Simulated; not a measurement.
# InF3 (R-3c): Se_F, q = −1, part 2 of 2

Aim: the structure, spin and electronic states of Se_F in InF3 (R-3c) with charge −1. The model is a cell of 64 host atoms with 1 F taken out and 1 Se put in.

Plane-wave PAW DFT, PBEsol; relaxation and single points of a defect supercell at fixed charge in a uniform background.

So far: Starting point; Geometry, PBEsol.

## 3. Single point

Level of this step: plane-wave PAW DFT, PBEsol; single point of a charged defect supercell on the structure relaxed with PBEsol.

Defect states can disperse in a cell of this size, so the energy is taken again at a 2×2×2 shifted mesh, on the relaxed structure. This run also reports how far each state near the gap is spread.

The sampling is now a 2×2×2 shifted mesh.

qm1.point/input.yaml reads:

```yaml
crystal:
  checkpoint: "../qm1.relax.run"
  host: checkpoint
total_charge: -1
basis:
  ecutwfc: 420
  xc_grid: 2
hamiltonian:
  xc: pbesol
kpoints:
  mp_grid: { grid: [2, 2, 2], shift: [0.5, 0.5, 0.5] }
scf:
  occupations: { method: fermi_dirac, width: 0.01 }
  max_iter: 60
output:
  forces: true
  eigenvalues: true
  charged_corrections:
    epsilon: [2.34, 2.34, 2.39]
    static_epsilon: [6.02, 6.02, 6.89]
    defect_position: [0.31333, 0.43667, 0.625]
  eigenstates: { localisation: true }
  populations: true
  band_densities: [{ bands: [v1, v1] }, { bands: [c1, c1] }]
  write_density: true
  write_potential: true
  volumetric_format: npy
checkpoint:
  read: "../qm1.relax.run"
  write: "../qm1.point.run"
  compress: false
  write_wavefunctions: false
  write_every: 100000
```

On the command line:

```console
> dft run input.yaml --threads 4 --pin off --max-ram 7536MiB --backend cpu --events-out ev --progress --plain --runs-dir out
```

Numbers of over 12 decimals in the logs are rounded to 6 here.

The log of the run:

```text
[...]
crystal.checkpoint: the structure is that of <dir>, a `relax` run, at its step 8: its result, under pbesol at a charge of -1 e; 64 atoms read, 0 with a starting moment; crystal.structure_sha256 for this input is
[...]
Crystal: 64 atoms, lattice volume = 974.261 Å³
Basis set: ecut = 420 eV, 19017 PW (Γ), exchange–correlation on 160×160×160 points (8 copies of the dense FFT grid, shifted against one another)
Bands: 341, of which v1, the nominal top of the filled ones, is band 277 counted from 1 (276 counted from 0)
Symmetry: 1 space group operations
[...]
k-points: 4 of 8 (time reversal used)
[...]
Stability of the state it starts from, as read at its close in the unpolarized treatment: not read negative (Ritz values of 1 − χ₀K, real part plus size of imaginary part, from 1.1 to 1.5, by its mixing steps under no symmetry)
[...]
iter 1 solved again at ethr=8.18e-8 eV; its pass at ethr=3.10e-3 eV (dr2=4.53e-4 eV) is discarded
[...]
SCF iter   6: F=-131470.820808 eV  HF=-131470.820808 eV  |F-HF|=1.73e-8  |Δ(HF+E_count)|=   4.87e-8  Δρ=1.97e-6  dr2=4.02e-8  ethr=1.81e-11  ⟨swp⟩=9.5  Hψ=8541  notcnv=0
SCF 1 converged in 6 iterations: F = -131470.820808 eV  dr2 = 4.02e-8
[...]
SCF converged after 6 iterations
Free energy (F): -131470.820808 eV
[...]
Internal energy: -131470.820808 eV  (E = F + TS)
E sigma→0 (E₀):  -131470.820808 eV
Fermi energy:    4.992772 eV
[...]
--- Forces (eV/Å), atoms counted from 1 ---
  atom   1  In     0.00169501     0.00339565    -0.01166065
  atom   2  In    -0.00022159    -0.01188604     0.00293835
  [... 7 atoms left out ...]
  atom  10  In    -0.00912705     0.00433568    -0.01204331
  atom  11  F     -0.00135510     0.00406403     0.00277935
  atom  12  F      0.00325397    -0.00152417     0.00131266
  [... 1 atom left out ...]
  atom  14  F      0.00535969     0.00383070    -0.00194083
  atom  15  F      0.00534001    -0.00707577     0.00268191
  atom  16  Se    -0.01145707     0.00137201     0.00224878
  [... 2 atoms left out ...]
  atom  19  F      0.00698899     0.00638500    -0.00133433
  [... 16 atoms left out ...]
  atom  36  F     -0.00189581    -0.00469092    -0.00304344
  [... 10 atoms left out ...]
  atom  47  F      0.00313501    -0.00280617     0.00135961
  [... 9 atoms left out ...]
  atom  57  In    -0.00506546    -0.01410035     0.01462314
  [... 7 atoms left out ...]
  max |Σ_I F_I| component: 1.75e-5 eV/Å
[...]
F Makov-Payne    = n/a  (the rows are of the electrons' constant alone; dft place-levels tells what screens the charge)
[...]
--- Band table (eV) ---
[...]
[... further k-points left out ...]
--- Löwdin populations: 64 sites ---
  site symbol       q [e]
     0     In     11.5263
     1     In     11.5284
  [... 7 atoms left out ...]
     9     In     11.8184
    10      F      7.4706
    11      F      7.4733
  [... 1 atom left out ...]
    13      F      7.4726
    14      F      7.4763
    15     Se     16.2356
  [... 2 atoms left out ...]
    18      F      7.4732
  [... 16 atoms left out ...]
    35      F      7.4706
  [... 10 atoms left out ...]
    46      F      7.4727
  [... 9 atoms left out ...]
    56     In     11.8183
  [... 7 atoms left out ...]
  spilling = 0.002948 (of n_electrons = 554.000000)
--- Band densities, each state counted as filled ---
  window                                       electrons  max residual (eV)  cut levels
  bands: [v1, v1]                               2.000000             1.9e-9           0
  bands: [c1, c1]                               2.000000             1.4e-4           0
```

Wall time 2.5 min (4 threads of Arm Neoverse V1, shared host); peak memory 5.4 GiB; 9.9 min of CPU time.

Under PBEsol at a 2×2×2 shifted mesh the largest force component on this structure is 0.02 eV/Å.

From eigenstates.tsv, first k-point; energies on the run's zero. The participation number counts the atoms that a state is spread over, of 64; bands count from 0.

```tsv
spin	band	energy (eV)	occupation	participation	largest share on	share
both	271	1.183	2.00	13.9	F15	0.17
both	272	1.206	2.00	10.7	F12	0.19
both	273	1.233	2.00	19.8	F15	0.10
both	274	3.096	2.00	4.4	Se16	0.44
both	275	3.463	2.00	2.9	Se16	0.57
both	276	4.362	2.00	2.0	Se16	0.71
both	277	5.609	0.00	56.4	Se16	0.03
both	278	6.960	0.00	56.2	In58	0.03
both	279	7.650	0.00	49.1	In25	0.05
both	280	7.693	0.00	45.3	In41	0.05
both	281	7.715	0.00	44.7	In50	0.06
```

Under PBEsol at the first k-point of a 2×2×2 shifted mesh, the highest filled state is spread over 2 of 64 atoms, and the lowest empty one, 1.25 eV above it, is spread over 56 of 64 atoms.

Valence electrons by atom (Löwdin), nearest atoms first, with the excess over far atoms of the same element, which can also hold differences between inequivalent host sites (the log counts sites from 0):

```tsv
atom	distance from the centre (Å)	electrons	excess
Se16	0.91	16.236	-
In10	2.07	11.818	0.290
In57	2.07	11.818	0.290
F11	2.96	7.471	0.004
F36	2.97	7.471	0.004
F14	2.97	7.473	0.006
F47	2.97	7.473	0.006
F12	3.21	7.473	0.007
```

Smooth density of the highest filled band in the ab plane at fractional z = 0.625, through the centre, with atoms of Se and F within 0.45 Å of it.

Ten even steps from '0' (-0.18 Å⁻³) to '9' (0.16 Å⁻³), each cell a mean:
```
55555555555555555555555555555555
55555555555555555555555555555555
55555555555555555555555555555555
55555555555555555555555555555555
55555555555555555555555555555555
55555555555555555555555555555555
55555555555555555555555555555555
55555555555555555555555555555555
55555566655555555555555555555555
55555678876555555555555555555555
55567755997655555555555555555555
55567970398655555555555555555555
55556799766665555555555555555555
55555678765555555555555555555555
55555556665555555555555555555555
55555555555555555555555555555555
55555555555555555555555555555555
55555555555555555555555555555555
55555555555555555555555555555555
55555555555555555555555555555555
55555555555555555555555555555555
55555555555555555555555555555555
55555555555555555555555555555555
55555555555555555555555555555555
```
Columns run along a (11.5 Å), rows up along b (11.5 Å). Atoms in or near the plane, at fractional coordinates: Se at (0.23, 0.52), F at (0.31, 0.94), F at (0.81, 0.44), F at (0.81, 0.94).

Smooth density of the lowest empty band in the ab plane at fractional z = 0.625, through the centre, with atoms of Se and F within 0.45 Å of it.

Ten even steps from '_' (-1.05 × 1e-2 Å⁻³) to '@' (4.31 × 1e-2 Å⁻³), each cell a mean:
```
::::::::::::::::::::--::::::--::::::::::::::::::::::::::::------
::::::::::::::::::--%%**::::::--::::::::::::::::::--@@##::::----
::::--==::::::::::::--==::::::::::::::--::::::::::::==**--::::::
::::::::::::::::::::::::::::::::::::::::::..::::----::::::::::::
::::::::::..::::----::::::::::::::::::::..::::::------::::::::::
::::::::::::::::::::::::::::::::::::::::::::::::::------::::::::
::::::::::::::::::::::::::::::::::::::::::::::::::::::::::::::::
::::::::::::::::::::..::::::::::::::::::::::::::::::::--::::::::
::::::::::::::::::::::::::::..::::::::::::::::::::::::----::::::
::::::::::--::::::::::::::....::::::::::::::::::::::::::::::..::
::::::::::--::..::::::::::::::::::::::::::::::::::::::::::::::::
::::::::::::::__..--::::::::::::::::::::::::::::::::::::::::::::
::::::::::::::--==++==::::::::::::::....::::::::::::--::::::--::
::::::..::::::::--==--::::::::::::::::::::::::::::--@@++::::::::
::::::::..::::::::::::::::..::::::::::::::..::::::::====::::::::
::::::::..::::::::::::::....::::::::::::::..::::::::::::::::::::
::::::....::::::::::::::::::::::::::::::....::::::--::::::::::::
::::::::::::::::::::::::::::::::::::::::::::::::::::::::::::::::
::::::::::::::::::::::::::::::::::::::::::::::::::::::::::::::::
::::::::::::::::::..::::::::::::::::::::::::::::::..::::::::::::
::::::::::::::::::..::::::::..::::::::::::::::::::::::::--::..::
::::::::::::::::::::::::::::..::::::::::::::::::::::::::::::..::
::::::::::::::::::::::::::::::::::::::::::::::::::::::::::::::::
::::::::::::::::::::::::::::::::::::::::::::::::::::::::::----::
```
Columns run along a (11.5 Å), rows up along b (11.5 Å). Atoms in or near the plane, at fractional coordinates: Se at (0.23, 0.52), F at (0.31, 0.94), F at (0.81, 0.44), F at (0.81, 0.94).

Electrostatic potential energy in the ab plane at fractional z = 0.625, through the centre, with atoms of Se and F within 0.45 Å of it. With pseudopotentials it is smooth inside the atoms' cores, unlike the true potential.

Ten even steps from '_' (-24 eV) to '@' (11 eV), each cell a mean:
```
##%%@@@@@@@@@@%%..____==####****##%%@@@@@@@@@@%%::____++####****
##++==**@@@@@@@@++______++####**##++==**@@@@@@%%++______++####**
##**..__++%%%%%%%%**::..++%%%%####**::..**%%%%%%%%++..__==%%%%##
%%%%##==++%%%%########%%%%@@@@%%%%%%##**##%%%%##########%%@@@@%%
@@@@@@@@@@@@%%##**++**##%%@@@@@@@@@@@@@@@@@@%%##****####%%@@@@@@
@@@@@@@@@@@@@@%%##****##%%%%@@@@@@@@@@@@@@@@@@%%####**##%%%%@@@@
@@@@@@@@@@@@@@@@%%%%##**##%%@@@@@@@@@@@@@@@@@@@@%%%%****%%%%@@@@
@@@@@@@@@@@@@@@@@@@@%%**++%%@@@@@@@@@@@@@@@@@@@@@@%%==__--%%@@@@
@@@@@@@@%%####%%@@@@@@%%%%%%@@@@@@@@@@@@@@@@@@@@@@@@%%--..++@@@@
@@@@@@%%++----==**%%@@@@@@@@@@@@@@@@@@@@@@@@@@@@@@@@@@%%##%%@@@@
@@@@@@%%++--++++--==%%%%%%%%%%@@@@@@@@@@@@@@@@@@@@@@@@%%%%%%%%@@
%%@@@@@@##--==**++--++%%%%####%%@@@@@@@@@@@@@@@@****%%%%######%%
##%%@@@@@@##==--==----##%%##**##%%%%@@@@@@@@@@%%..____++##******
**##%%@@@@@@%%**==--++##%%%%######++--++@@@@@@%%==______**##****
##**++%%@@@@%%%%####%%%%@@%%%%%%%%##::..**@@%%%%%%++....++%%%%##
%%%%####@@@@%%######%%%%@@@@@@@@%%@@%%**##%%%%########%%%%@@@@%%
@@@@@@@@@@@@%%%%##**##%%%%@@@@@@@@@@@@@@@@@@%%##******##%%@@@@@@
@@@@@@@@@@@@@@%%%%######%%@@@@@@@@@@@@@@@@@@@@%%####**##%%%%@@@@
@@@@@@@@@@@@@@@@@@%%**##%%@@@@@@@@@@@@@@@@@@@@@@%%%%****%%%%@@@@
@@@@@@@@@@@@@@@@@@%%--..++%%@@@@@@@@@@@@@@@@@@@@@@%%==__==%%@@@@
@@@@@@@@@@@@@@@@@@@@##----##@@@@@@@@@@@@@@@@@@@@@@@@%%==--##@@@@
@@@@@@@@@@@@@@@@@@@@@@%%%%%%@@@@@@@@@@@@@@@@@@@@@@@@@@%%%%%%@@@@
@@@@@@@@@@@@@@@@@@@@@@%%%%%%%%@@@@@@@@@@@@@@@@@@@@@@@@%%%%%%%%@@
%%@@@@@@@@@@@@@@**++%%%%######%%%%@@@@@@@@@@@@@@##**%%%%######%%
```
Columns run along a (11.5 Å; values clipped at the 3rd and 97th percentile), rows up along b (11.5 Å). Atoms in or near the plane, at fractional coordinates: Se at (0.23, 0.52), F at (0.31, 0.94), F at (0.81, 0.44), F at (0.81, 0.94).

From the caveats of place-levels on the PBEsol run of this state at a 2×2×2 shifted mesh, each cut to its opening words:

- charge −1: its displacements don't fall off away from the defect: farther atoms stand 0.062 Å off the host's places

## 4. Outcome

```
charge                                                                 : −1
total moment                                                           : none, the run has no spin polarisation
energy gained in the first finished relaxation of this state as set up : 5.41 eV, from the randomly displaced start
largest displacement from the ideal sites                              : 0.91 Å
neighbours of Se16                                                     : In 2.49, In 2.49, F 2.92, F 2.92, F 3.13, F 3.13, F 3.17, F 3.17 Å
correction by place-levels, image charge and alignment (PBEsol)        : -0.01 eV
move of Se16 off its site                                              : 0.91 Å
highest filled state at the first k-point                              : spread over 2 of 64 atoms
lowest empty state at the first k-point                                : 1.25 eV above it, spread over 56 of 64 atoms
```

At charge −1 the cell relaxes by 5.41 eV from its start (a figure that depends in part on that start) in its first finished relaxation; after the last one (PBEsol) atoms stand up to 0.91 Å from the ideal sites; at the first k-point the highest filled state is spread over 2 of 64 atoms and the lowest empty one lies 1.25 eV above it. place-levels (PBEsol) holds charge −1 at 0 μB, and puts (0/−1) at 3.44 eV above the valence top, with a gap of 4.17 eV. The energy fell by 5.412 eV from the randomly displaced start; against the sites as typed, Se16 ends farthest off, by 0.91 Å, once the mean shift is taken out. Se16 ends 0.91 Å from where it was put, so the defect's name tells the start alone. Against a neutral run at the same places, place-levels reads the difference in charge as narrow (1.34 Å where it is widest against the cell, wide from 1.54 Å); the carrier so read can be that of either run. Keep in mind: PBEsol makes the gap too small and tends to spread out bound carriers; spin–orbit coupling, which can matter with heavy atoms, is left out.

[Logs are printed without paths, hosts, clocks, repeated set-up lines and the standing remarks that a program may print on its own settings, such as how far it seeks lower states.]

[Hosts, paths, dates, database ids (printed as entryN), source tags and the programs' standing remarks are cut or masked in the printed files.]

[A defect's name tells the site on which it was built; relaxed atoms can leave that site.]

[For some hosts the program warned that the k-mesh of the response run may be too coarse for force constants and the static dielectric constant; such warnings are not shown here.]
